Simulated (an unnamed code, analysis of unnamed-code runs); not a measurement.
# The substitutional impurity Y_Al in Al2O3 (R-3c) at charge 0, part 2 of 3

Aim: the structure, spin and electronic states of Y_Al in Al2O3 (R-3c) with charge 0. The model is a cell of 80 host atoms with 1 Al taken out and 1 Y put in.

unnamed code; plane-wave PAW DFT, PBE; relaxation and single points of a defect supercell.

So far: The starting structure; Relaxation, PBE.

## 3. Levels and charges at this geometry

Level of this step: plane-wave PAW DFT, PBE; single point of a neutral defect supercell on the structure relaxed with PBE; PAW set soft_1 (unnamed code).

This run also reports how far each state near the gap is spread.

The input, q0.point/input.yaml:

```yaml
crystal:
  checkpoint: "../q0.relax_smeared.run"
  host: checkpoint
basis:
  ecutwfc: 420
  xc_grid: 2
hamiltonian:
  xc: pbe
  pseudopotentials: { kind: paw, paw: { folder: soft_1 } }
kpoints:
  mp_grid: { grid: [1, 1, 1] }
scf:
  occupations: { method: fermi_dirac, width: 0.01 }
  max_iter: 80
output:
  forces: true
  eigenvalues: true
  charged_corrections:
    epsilon: [3.29, 3.29, 3.26]
    static_epsilon: [9.66, 9.66, 11.75]
    defect_position: [0.426056, 0.426056, 0.426056]
  eigenstates: { localisation: true }
  populations: true
  band_densities: [{ bands: [v1, v1] }, { bands: [c1, c1] }]
  write_density: true
  write_potential: true
  volumetric_format: npy
checkpoint:
  read: "../q0.relax_smeared.run"
  write: "../q0.point.run"
  compress: false
  write_wavefunctions: false
  write_every: 100000
```

Launch:

```bash
$ dft run input.yaml --threads 4 --pin off --max-ram 7536MiB --backend cpu --events-out ev --progress --plain --runs-dir out
```

Numbers of over 12 decimals in the logs are rounded to 6 here.

The log of the run:

```text
[...]
crystal.checkpoint: the structure is that of <dir>, a `relax` run, at its step 6: its result, under pbe at a charge of 0 e; 80 atoms read, 0 with a starting moment; crystal.structure_sha256 for this input is
[...]
Crystal: 80 atoms, lattice volume = 700.532 Å³
Basis set: ecut = 420 eV, 13721 PW (Γ), exchange–correlation on 144×144×144 points (8 copies of the dense FFT grid, shifted against one another)
Bands: 276, of which v1, the nominal top of the filled ones, is band 196 counted from 1 (195 counted from 0)
Symmetry: 1 space group operations
[...]
k-points: 1
[...]
SCF iter   1: F=—  HF=-47867.086912 eV  |F-HF|=—  |Δ(HF+E_count)|=         —  Δρ=2.96e-6  dr2=5.87e-8  ethr=4.74e-11  ⟨swp⟩=3.0  Hψ=652  notcnv=0
[...]
SCF iter   2: F=-47867.086912 eV  HF=-47867.086912 eV  |F-HF|=1.01e-8  |Δ(HF+E_count)|=   1.63e-8  Δρ=1.82e-6  dr2=2.42e-8  ethr=1.50e-11  ⟨swp⟩=7.0  Hψ=1275  notcnv=0
SCF 1 converged in 2 iterations: F = -47867.086912 eV  dr2 = 2.42e-8
[...]
SCF converged after 2 iterations
Free energy (F): -47867.086912 eV
[...]
Internal energy: -47867.086912 eV  (E = F + TS)
E sigma→0 (E₀):  -47867.086912 eV
Fermi energy:    10.676547 eV
[...]
--- Forces (eV/Å), atoms counted from 1 ---
  atom   1  Al    -0.00212165    -0.00081830     0.00453422
  atom   2  Y     -0.00287235     0.00007910     0.00756994
  [... 15 atoms left out ...]
  atom  18  O      0.00163008    -0.00184406    -0.00242110
  [... 1 atom left out ...]
  atom  20  O      0.00422830    -0.00150144    -0.00058958
  [... 4 atoms left out ...]
  atom  25  O     -0.00079204    -0.00132801    -0.00169267
  atom  26  O     -0.00331095    -0.00518148    -0.00239188
  [... 6 atoms left out ...]
  atom  33  Al    -0.00340946     0.00028941     0.00558517
  [... 13 atoms left out ...]
  atom  47  O      0.00270908     0.00271234    -0.00198609
  [... 1 atom left out ...]
  atom  49  O     -0.00425891     0.00241709    -0.00132538
  [... 3 atoms left out ...]
  atom  53  Al     0.00635222     0.00338577     0.00672755
  [... 27 atoms left out ...]
  max |Σ_I F_I| component: 1.56e-5 eV/Å
--- Band table (eV) ---
[...]
--- Löwdin populations: 80 sites ---
  site symbol       q [e]
     0     Al      1.7385
     1      Y      9.8626
  [... 15 atoms left out ...]
    17      O      6.7670
  [... 1 atom left out ...]
    19      O      6.7399
  [... 4 atoms left out ...]
    24      O      6.7670
    25      O      6.7399
  [... 6 atoms left out ...]
    32     Al      1.7306
  [... 13 atoms left out ...]
    46      O      6.7669
  [... 1 atom left out ...]
    48      O      6.7398
  [... 3 atoms left out ...]
    52     Al      1.7306
  [... 27 atoms left out ...]
  spilling = 0.007415 (of n_electrons = 392.000000)
--- Band densities, each state counted as filled ---
  window                                       electrons  max residual (eV)  cut levels
  bands: [v1, v1]                               2.000000             2.0e-9           1
  bands: [c1, c1]                               2.000000             3.3e-5           0
```

Elapsed: 4.7 s, on 4 threads of Arm Neoverse V1, shared host; peak memory 0.92 GiB; 17 s of CPU time.

States next to the filling edge at the first k-point, on the run's own zero (eigenstates.tsv). The participation number counts the atoms that a state is spread over, of 80; bands count from 0.

| spin | band | energy (eV) | occupation | participation | largest share on | share |
| --- | --- | --- | --- | --- | --- | --- |
| both | 190 | 7.531 | 2.00 | 29.4 | O47 | 0.05 |
| both | 191 | 7.534 | 2.00 | 39.3 | O25 | 0.06 |
| both | 192 | 7.535 | 2.00 | 39.4 | O47 | 0.06 |
| both | 193 | 7.692 | 2.00 | 31.4 | O25 | 0.08 |
| both | 194 | 7.790 | 2.00 | 15.2 | O20 | 0.13 |
| both | 195 | 7.791 | 2.00 | 15.2 | O49 | 0.15 |
| both | 196 | 13.556 | 0.00 | 78.6 | O38 | 0.02 |
| both | 197 | 14.851 | 0.00 | 3.4 | Y2 | 0.53 |
| both | 198 | 14.852 | 0.00 | 3.4 | Y2 | 0.53 |
| both | 199 | 14.926 | 0.00 | 3.9 | Y2 | 0.49 |
| both | 200 | 16.012 | 0.00 | 65.2 | O38 | 0.02 |

Under PBE at the zone centre alone, the highest filled state is spread over 15 of 80 atoms, and the lowest empty one, 5.76 eV above it, is spread over 79 of 80 atoms.

Löwdin populations of the atoms near the centre, and their excess over far atoms of the same element, which can also hold differences between inequivalent host sites (the log counts sites from 0):

| atom | distance from the centre (Å) | electrons | excess |
| --- | --- | --- | --- |
| Y2 | 0.29 | 9.863 | - |
| O18 | 2.09 | 6.767 | -0.024 |
| O25 | 2.09 | 6.767 | -0.024 |
| O47 | 2.09 | 6.767 | -0.024 |
| O20 | 2.17 | 6.740 | -0.051 |
| O49 | 2.17 | 6.740 | -0.051 |
| O26 | 2.18 | 6.740 | -0.051 |
| Al1 | 2.65 | 1.739 | 0.016 |

Smooth density of the highest filled band in the ac plane at fractional y = 0.426, through the centre, with atoms of Y and O and Al within 0.45 Å of it.

Ten steps, logarithmic in the rise over the least value, from '_' (0.00 × 1e-2 Å⁻³) to '@' (8.22 × 1e-2 Å⁻³), each cell a mean:
```
______________..____________________....::..______________
......________..::..______________......::::....__________
......________..::::..________________............________
__________..____....__________________________....________
______..--====::________......______________________......
______::==####++..______::----..____________________::==--
--::....==##@@##::::..__::==++--..______..::..______::==++
==++==..::++########++::__::--..::..____..--==::______..--
::----::__..::==@@@@##++::__........______::====::________
__......______::**%%##++--..________________..::::..______
________________::======--..____________________....______
______....__________--++++--__....________________________
______..::::::::::__--****==....::::____......____________
________::------==::..--..==**==::::::__..::::..__________
________..::::--====::__::**%%**--::::..__::::::__________
____________....::--::__..--++++--......____......________
__________________..__..--====::..________________________
..______________________==**##**--..______________________
..____________..::..____--**%%%%++::____..::--..________..
::..__________::==--..__--++%%%%==..____::==**++::______..
....__________..==++--__..==##%%##==..__..--****--________
__________________::::..__..==****++--..__..--==::________
______________________________::----::________..__________
__________________________________________________________
```
Columns run along a (10.4 Å), rows up along c (10.4 Å). Atoms in or near the plane, at fractional coordinates: Y at (0.44, 0.44), O at (0.03, 0.22), O at (0.28, 0.13), Al at (0.42, 0.93), O at (0.03, 0.72), O at (0.25, 0.66), Al at (0.93, 0.43), O at (0.53, 0.21), O at (0.77, 0.13), Al at (0.92, 0.93), O at (0.53, 0.71), O at (0.78, 0.62).

Smooth density of the lowest empty band in the ac plane at fractional y = 0.426, through the centre, with atoms of Y and O and Al within 0.45 Å of it.

Ten steps, logarithmic in the rise over the least value, from '_' (0.01 × 1e-2 Å⁻³) to '@' (1.80 × 1e-2 Å⁻³), each cell a mean:
```
**++++++++==::::==********####**++++==--::::==******++**##
**++========::__::++****++**##**++++====::____--****++++**
**++==--======--::==**##****####**++++++==--..::++****++++
****++==--========++**############**++****++======++******
++++++==::::--==++****++++++**####****************++======
==--====::__....--++**==..==++==++****++++++******++--::++
%%**::==--..++**====**++--##@@%%====++++::::--==****==--##
%%##==--++--==####====**====@@@@##--++++::**%%##--==++--++
--==::==**++--==**++::++**++==****::++**==++%%@@##::====--
==----++******--::--..==######++====++****==++%%##----++++
**++++++******++--..----**%%%%%%##**********++==--::==****
**++++++++++++++++::++##++**%%%%%%##**++++++******++**####
##**++====--::--==++==**##**++##%%##**==::::==**##******##
##**++====::..__--++##**++####==**####++::....==####**++**
##**++++====--::::++**####==##++==**##**++--..::**####****
####**++++++++++==++******++::::..++**####**====++**####**
++********************++++--::..::==++**####********++====
++--++**++++==++++****++::--==..::==++++++++********----++
@@##--==++--..----==++++::++%%##==--====..::----++**==--%%
%%%%==--++----##%%**--==----%%%%**::====..**%%##--==++--++
--==::--++++--**@@%%++::==::--**++::==++==++%%@@##::==++--
++====++****++--**##++..==++==::::::++**++==++####----++++
**************++==----==++**++++====++******++==----++****
********++++++++++**++**####****++++++++++++******++**####
```
Columns run along a (10.4 Å), rows up along c (10.4 Å). Atoms in or near the plane, at fractional coordinates: Y at (0.44, 0.44), O at (0.03, 0.22), O at (0.28, 0.13), Al at (0.42, 0.93), O at (0.03, 0.72), O at (0.25, 0.66), Al at (0.93, 0.43), O at (0.53, 0.21), O at (0.77, 0.13), Al at (0.92, 0.93), O at (0.53, 0.71), O at (0.78, 0.62).

Electrostatic potential energy in the ac plane at fractional y = 0.426, through the centre, with atoms of Y and O and Al within 0.45 Å of it. With pseudopotentials it is smooth inside the atoms' cores, unlike the true potential.

Ten even steps from '0' (-26 eV) to '9' (14 eV), each cell a mean:
```
89999999865885699999999756865
68999988875899579999988866996
57999888887578558999888886687
57899876678765568999876788655
78999976568887778999865578887
68999987667886589999976568874
04899831478884027999986678871
11689940058997203899951278996
76788984138999855888971028999
99988898778889999888996227999
99999999875457899999999867899
99999999861002689999999755568
89999999871000058999999856865
58999998984000016899988866997
57999988888410005899888886687
57899876678863236888877788655
78999975567888777899875578887
58999987556887688999986567874
03899987677884027999976777871
11589972148997102899941278996
86788984005999844789971028999
99988898525999999888997337999
99999999877789999999999877899
99999999865557999999998755568
```
Columns run along a (10.4 Å; values clipped at the 3rd and 97th percentile), rows up along c (10.4 Å). Atoms in or near the plane, at fractional coordinates: Y at (0.44, 0.44), O at (0.03, 0.22), O at (0.28, 0.13), Al at (0.42, 0.93), O at (0.03, 0.72), O at (0.25, 0.66), Al at (0.93, 0.43), O at (0.53, 0.21), O at (0.77, 0.13), Al at (0.92, 0.93), O at (0.53, 0.71), O at (0.78, 0.62).

(Part 2 of 3 ends here.)

[Logs are printed without paths, hosts, clocks, repeated set-up lines and the standing remarks that a program may print on its own settings, such as how far it seeks lower states.]

[Hosts, paths, dates, database ids (printed as entryN), source tags and the programs' standing remarks are cut or masked in the printed files.]

[A defect's name tells the site on which it was built; relaxed atoms can leave that site.]

[For some hosts the program warned that the k-mesh of the response run may be too coarse for force constants and the static dielectric constant; such warnings are not shown here.]
